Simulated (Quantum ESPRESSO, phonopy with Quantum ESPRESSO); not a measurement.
## GdP (Fm-3m): linear response and finite displacements

Aim: phonons of GdP (Fm-3m) by perturbation theory and by displaced supercells.

Program: Quantum ESPRESSO 7.5. Level of theory: DFT PBEsol, scalar-relativistic, plane waves, PseudoDojo norm-conserving, 4f in core pseudopotentials. Results are calculated unless marked as measured.

## (1) Set-up

Symmetry: Fm-3m, No. 225, cubic system. Conventional cell: a = 5.740 Å, b = 5.740 Å, c = 5.740 Å, α = 90.00°, β = 90.00°, γ = 90.00°. Gd has 6 P at 2.87 Å nearest. P has 6 Gd at 2.87 Å nearest. Farther neighbours are not listed.

## (2) A first look

A cheap run with smearing and empty bands tells whether the crystal has a gap, which decides between fixed occupations and smearing later on.

The input, probe.in:

```
&CONTROL
  calculation = 'scf'
  prefix      = 'x'
  outdir      = './tmp'
  pseudo_dir  = './pseudo'
  tprnfor     = .true.
  tstress     = .true.
  verbosity   = 'high'
/
&SYSTEM
  ibrav       = 0
  nat         = 2
  ntyp        = 2
  ecutwfc     = 44.0
  input_dft   = 'pbesol'
  occupations = 'smearing'
  smearing    = 'gaussian'
  degauss     = 0.01
/
&ELECTRONS
  conv_thr         = 1.0d-07
  mixing_beta      = 0.7
  electron_maxstep = 100
/
ATOMIC_SPECIES
 Gd    157.2500  Gd.upf
 P      30.9738  P.upf
CELL_PARAMETERS angstrom
    -2.869937520    0.000000000    2.869937520
     0.000000000    2.869937520    2.869937520
    -2.869937520    2.869937520    0.000000000
ATOMIC_POSITIONS crystal
 Gd     0.000000000   0.000000000   0.000000000
 P      0.500000000   0.500000000   0.500000000
K_POINTS automatic
 6 6 6 0 0 0
```

Launch:

```
$ OMP_NUM_THREADS=1 mpirun -n 4 pw.x -nk 4 -in probe.in > probe.out
```

The log of the run:

```text
[banners, grids, parts of the stress and lines that vanish by symmetry left out]
Program PWSCF v.7.5
     IMPORTANT: XC functional enforced from input :
     Exchange-correlation= PBESOL
                           (   1   4  10   8   0   0   0)
[...]
kinetic-energy cutoff     =      44.0000  Ry
     charge density cutoff     =     176.0000  Ry
     scf convergence threshold =      1.0E-07
[...]
Exchange-correlation= PBESOL
                           (   1   4  10   8   0   0   0)
[...]
48 Sym. Ops., with inversion, found
[...]
(     0          1          0      )
                  (     0          0          1      )
[...]
(  0.0000000  1.0000000  0.0000000 )
                  ( -0.0000000 -0.0000000  1.0000000 )
[...]
(     1          0         -1      )
[...]
( -0.0000000 -1.0000000 -0.0000000 )
[...]
(     0          1         -1      )
                  (     0          1          0      )
[...]
( -1.0000000  0.0000000  0.0000000 )
                  (  0.0000000  1.0000000 -0.0000000 )
[...]
number of k points=    16  Gaussian smearing, width (Ry)=  0.0100
[...]
End of self-consistent calculation
[...]
the Fermi energy is     9.2819 ev
!    total energy              =     -97.10878395 Ry
[...]
convergence has been achieved in   9 iterations
[...]
atom    1 type  1   force =    -0.00000000   -0.00000000   -0.00000000
     atom    2 type  2   force =     0.00000000    0.00000000    0.00000000
[...]
Total force =     0.000000     Total SCF correction =     0.000000
[...]
total   stress  (Ry/bohr**3)                   (kbar)     P=      -40.81
[...]
XML data file, charge density, pseudopotentials, collected wavefunctions

   JOB DONE.
```

The job ended after 2.8 s (4 MPI ranks of Arm Neoverse V1, shared host; 11 s of CPU time).

This step gave:

```yaml
volume_per_atom: 23.64 Å³
pressure: -4.081 GPa
gap_on_the_k_mesh: 0 eV
```

No gap opens on this mesh, so smearing is kept; the start stands at -4.1 GPa.

## (3) Relaxing the cell and atoms

Frequencies change by per cents with a per cent of volume, so the structure is first brought to rest at this level of theory.

The input, relax.in:

```
&CONTROL
  calculation   = 'vc-relax'
  prefix        = 'x'
  outdir        = './tmp'
  pseudo_dir    = './pseudo'
  tprnfor       = .true.
  tstress       = .true.
  forc_conv_thr = 2.0d-05
  etot_conv_thr = 1.0d-07
  nstep         = 40
/
&SYSTEM
  ibrav       = 0
  nat         = 2
  ntyp        = 2
  ecutwfc     = 44.0
  input_dft   = 'pbesol'
  occupations = 'smearing'
  smearing    = 'mv'
  degauss     = 0.02
/
&ELECTRONS
  conv_thr         = 1.0d-11
  mixing_beta      = 0.7
  electron_maxstep = 100
/
&IONS
/
&CELL
  press_conv_thr = 0.1
/
ATOMIC_SPECIES
 Gd    157.2500  Gd.upf
 P      30.9738  P.upf
CELL_PARAMETERS angstrom
    -2.869937520    0.000000000    2.869937520
     0.000000000    2.869937520    2.869937520
    -2.869937520    2.869937520    0.000000000
ATOMIC_POSITIONS crystal
 Gd     0.000000000   0.000000000   0.000000000
 P      0.500000000   0.500000000   0.500000000
K_POINTS automatic
 10 10 10 0 0 0
```

Launch:

```
$ OMP_NUM_THREADS=1 mpirun -n 4 pw.x -nk 4 -in relax.in > relax.out
```

The log of the run:

```text
[banners, grids, parts of the stress and lines that vanish by symmetry left out]
[banner, memory and clock lines left out]
Program PWSCF v.7.5

[...]
Exchange-correlation= PBESOL
                           (   1   4  10   8   0   0   0)
[...]
kinetic-energy cutoff     =      44.0000  Ry
     charge density cutoff     =     176.0000  Ry
     scf convergence threshold =      1.0E-11
[...]
energy convergence thresh.=      1.0E-07
     force convergence thresh. =      2.0E-05
     press convergence thresh. =      1.0E-01
     Exchange-correlation= PBESOL
                           (   1   4  10   8   0   0   0)
[...]
48 Sym. Ops., with inversion, found
[...]
number of k points=    47  Marzari-Vanderbilt smearing, width (Ry)=  0.0200
[...]
End of self-consistent calculation
[...]
the Fermi energy is     9.3989 ev
!    total energy              =     -97.10919630 Ry
[...]
convergence has been achieved in  16 iterations
[...]
atom    1 type  1   force =     0.00000000   -0.00000000    0.00000000
     atom    2 type  2   force =     0.00000000    0.00000000   -0.00000000
     Total force =     0.000000     Total SCF correction =     0.000000
[...]
total   stress  (Ry/bohr**3)                   (kbar)     P=      -41.34
[...]
number of bfgs steps    =   0
[...]
CELL_PARAMETERS (angstrom)
[...]
ATOMIC_POSITIONS (crystal)
Gd               0.0000000000       -0.0000000000       -0.0000000000
P                0.5000000000        0.5000000000        0.5000000000
[...]
New effective cutoffs (rho, wfc):  178.33   44.62
[...]
End of self-consistent calculation
[...]
the Fermi energy is     9.6479 ev
!    total energy              =     -97.11069869 Ry
[...]
convergence has been achieved in   8 iterations
[...]
atom    1 type  1   force =     0.00000000    0.00000000    0.00000000
     atom    2 type  2   force =    -0.00000000   -0.00000000    0.00000000
     Total force =     0.000000     Total SCF correction =     0.000000
[...]
total   stress  (Ry/bohr**3)                   (kbar)     P=      -24.57
[...]
number of bfgs steps    =   1
[...]
CELL_PARAMETERS (angstrom)
[...]
ATOMIC_POSITIONS (crystal)
Gd               0.0000000000       -0.0000000000       -0.0000000000
P                0.5000000000        0.5000000000        0.5000000000
[...]
New effective cutoffs (rho, wfc):  181.95   45.53
[...]
End of self-consistent calculation
[...]
the Fermi energy is    10.0131 ev
!    total energy              =     -97.11143818 Ry
[...]
convergence has been achieved in  12 iterations
[...]
atom    1 type  1   force =    -0.00000000    0.00000000    0.00000000
     atom    2 type  2   force =     0.00000000    0.00000000   -0.00000000
     Total force =     0.000000     Total SCF correction =     0.000000
[...]
total   stress  (Ry/bohr**3)                   (kbar)     P=        1.79
[...]
number of bfgs steps    =   2
[...]
CELL_PARAMETERS (angstrom)
[...]
ATOMIC_POSITIONS (crystal)
[...]
New effective cutoffs (rho, wfc):  181.71   45.47
[...]
End of self-consistent calculation
[...]
the Fermi energy is     9.9883 ev
!    total energy              =     -97.11144176 Ry
[...]
convergence has been achieved in   8 iterations
[...]
atom    1 type  1   force =     0.00000000    0.00000000    0.00000000
     atom    2 type  2   force =    -0.00000000    0.00000000    0.00000000
     Total force =     0.000000     Total SCF correction =     0.000000
[...]
total   stress  (Ry/bohr**3)                   (kbar)     P=       -0.07
[...]
number of bfgs steps    =   3
[...]
small trust_radius: resetting bfgs history
[...]
CELL_PARAMETERS (angstrom)
[...]
ATOMIC_POSITIONS (crystal)
[...]
New effective cutoffs (rho, wfc):  181.71   45.47
[...]
End of self-consistent calculation
[...]
the Fermi energy is     9.9887 ev
!    total energy              =     -97.11144176 Ry
[...]
convergence has been achieved in   4 iterations
[...]
atom    1 type  1   force =     0.00000000    0.00000000    0.00000000
     atom    2 type  2   force =     0.00000000    0.00000000    0.00000000
     Total force =     0.000000     Total SCF correction =     0.000000
[...]
total   stress  (Ry/bohr**3)                   (kbar)     P=       -0.04
[...]
bfgs converged in   5 scf cycles and   4 bfgs steps
[...]
End of BFGS Geometry Optimization
     Final enthalpy           =     -97.1114417600 Ry
     File ./tmp/x.bfgs deleted, as requested
[...]
CELL_PARAMETERS (angstrom)
[...]
ATOMIC_POSITIONS (crystal)
Gd               0.0000000000        0.0000000000        0.0000000000
P                0.5000000000        0.5000000000        0.5000000000
[...]
Final scf calculation at the relaxed structure.
[...]
kinetic-energy cutoff     =      44.0000  Ry
     charge density cutoff     =     176.0000  Ry
     scf convergence threshold =      1.0E-13
[...]
press convergence thresh. =      1.0E-01
     Exchange-correlation= PBESOL
                           (   1   4  10   8   0   0   0)
[...]
48 Sym. Ops., with inversion, found
[...]
number of k points=    47  Marzari-Vanderbilt smearing, width (Ry)=  0.0200
[...]
c_bands:  1 eigenvalues not converged
     c_bands:  1 eigenvalues not converged
     c_bands:  2 eigenvalues not converged
     c_bands:  2 eigenvalues not converged
     c_bands:  1 eigenvalues not converged
[...]
End of self-consistent calculation
[...]
the Fermi energy is     9.9887 ev
!    total energy              =     -97.11130839 Ry
[...]
convergence has been achieved in  22 iterations
[...]
atom    1 type  1   force =     0.00000000    0.00000000   -0.00000000
     atom    2 type  2   force =     0.00000000    0.00000000    0.00000000
     Total force =     0.000000     Total SCF correction =     0.000000
[...]
total   stress  (Ry/bohr**3)                   (kbar)     P=       -0.86
[...]
XML data file, charge density, pseudopotentials, collected wavefunctions
```

Run time: 35 s. Hardware: 4 MPI ranks; 2.3 min of CPU time.

Relaxation path:

```csv
step,energy less that of the first step (eV),largest force (eV/Å),pressure (GPa),volume (Å³)
1,0.0000,0.0000,-4.13,47.28
2,-0.0204,0.0000,-2.46,46.29
3,-0.0305,0.0000,0.18,44.91
4,-0.0306,0.0000,-0.01,45.00
5,-0.0306,0.0000,0.00,45.00
6,-0.0287,0.0000,-0.09,45.00
```

```csv
"conventional cell, symmetrised",before,after,change
a (Å),5.740,5.646,-1.6 %
b (Å),5.740,5.646,-1.6 %
c (Å),5.740,5.646,-1.6 %
volume (Å³/atom),23.64,22.50,-4.8 %
```

The relaxed structure:

```cif
data_structure
_symmetry_space_group_name_H-M 'P 1'
_symmetry_Int_Tables_number 1
_cell_length_a 3.9925
_cell_length_b 3.9925
_cell_length_c 3.9925
_cell_angle_alpha 60.000
_cell_angle_beta 60.000
_cell_angle_gamma 60.000
_cell_volume 45.00
loop_
_atom_site_label
_atom_site_type_symbol
_atom_site_fract_x
_atom_site_fract_y
_atom_site_fract_z
_atom_site_occupancy
Gd1 Gd 0.00000 0.00000 0.00000 1
P2 P 0.50000 0.50000 0.50000 1
```

The last row of the table of steps is pw.x's closing run on a basis chosen anew for the final cell, so its energy can jump.

Read from the output:

```
volume per atom : 22.50 Å³
pressure        : -0.08600 GPa
```

The volume changes by -4.8 % from the cell with which this run began.

## (4) Ground state

The response is built on this ground state, so it is converged far tighter than an energy would need. Smearing stays on, as the first look found no gap above 0.3 eV.

The input, scf.in:

```
&CONTROL
  calculation = 'scf'
  prefix      = 'x'
  outdir      = './tmp'
  pseudo_dir  = './pseudo'
  tprnfor     = .true.
  tstress     = .true.
/
&SYSTEM
  ibrav       = 0
  nat         = 2
  ntyp        = 2
  ecutwfc     = 44.0
  input_dft   = 'pbesol'
  occupations = 'smearing'
  smearing    = 'mv'
  degauss     = 0.02
/
&ELECTRONS
  conv_thr         = 1.0d-12
  mixing_beta      = 0.7
  electron_maxstep = 100
/
ATOMIC_SPECIES
 Gd    157.2500  Gd.upf
 P      30.9738  P.upf
CELL_PARAMETERS angstrom
    -2.823090969    0.000000000    2.823090969
     0.000000000    2.823090969    2.823090969
    -2.823090969    2.823090969    0.000000000
ATOMIC_POSITIONS crystal
 Gd     0.000000000   0.000000000   0.000000000
 P      0.500000000   0.500000000   0.500000000
K_POINTS automatic
 10 10 10 0 0 0
```

Launch:

```
$ OMP_NUM_THREADS=1 mpirun -n 4 pw.x -nk 4 -in scf.in > scf.out
```

The log of the run:

```text
[banners, grids, parts of the stress and lines that vanish by symmetry left out]
[banner, memory and clock lines left out]
Program PWSCF v.7.5

[...]
Exchange-correlation= PBESOL
                           (   1   4  10   8   0   0   0)
[...]
kinetic-energy cutoff     =      44.0000  Ry
     charge density cutoff     =     176.0000  Ry
     scf convergence threshold =      1.0E-12
[...]
Exchange-correlation= PBESOL
                           (   1   4  10   8   0   0   0)
[...]
48 Sym. Ops., with inversion, found
[...]
number of k points=    47  Marzari-Vanderbilt smearing, width (Ry)=  0.0200
[...]
End of self-consistent calculation
[...]
the Fermi energy is     9.9887 ev
!    total energy              =     -97.11130839 Ry
[...]
convergence has been achieved in  18 iterations
[...]
atom    1 type  1   force =     0.00000000    0.00000000    0.00000000
     atom    2 type  2   force =     0.00000000    0.00000000    0.00000000
     Total force =     0.000000     Total SCF correction =     0.000000
[...]
total   stress  (Ry/bohr**3)                   (kbar)     P=       -0.86
[...]
XML data file, charge density, pseudopotentials, collected wavefunctions
```

Elapsed: 6.2 s, on 4 MPI ranks.

The cell stands at -0.086 GPa, close enough for phonons.

[end of part 1 of 3]

[Host names and launcher messages were left out of these logs when they were recorded.]

[Logs are printed without paths, hosts, clocks, repeated set-up lines and the standing remarks that a program may print on its own settings, such as how far it seeks lower states.]

[Hosts, paths, dates, database ids (printed as entryN), source tags and the programs' standing remarks are cut or masked in the printed files.]
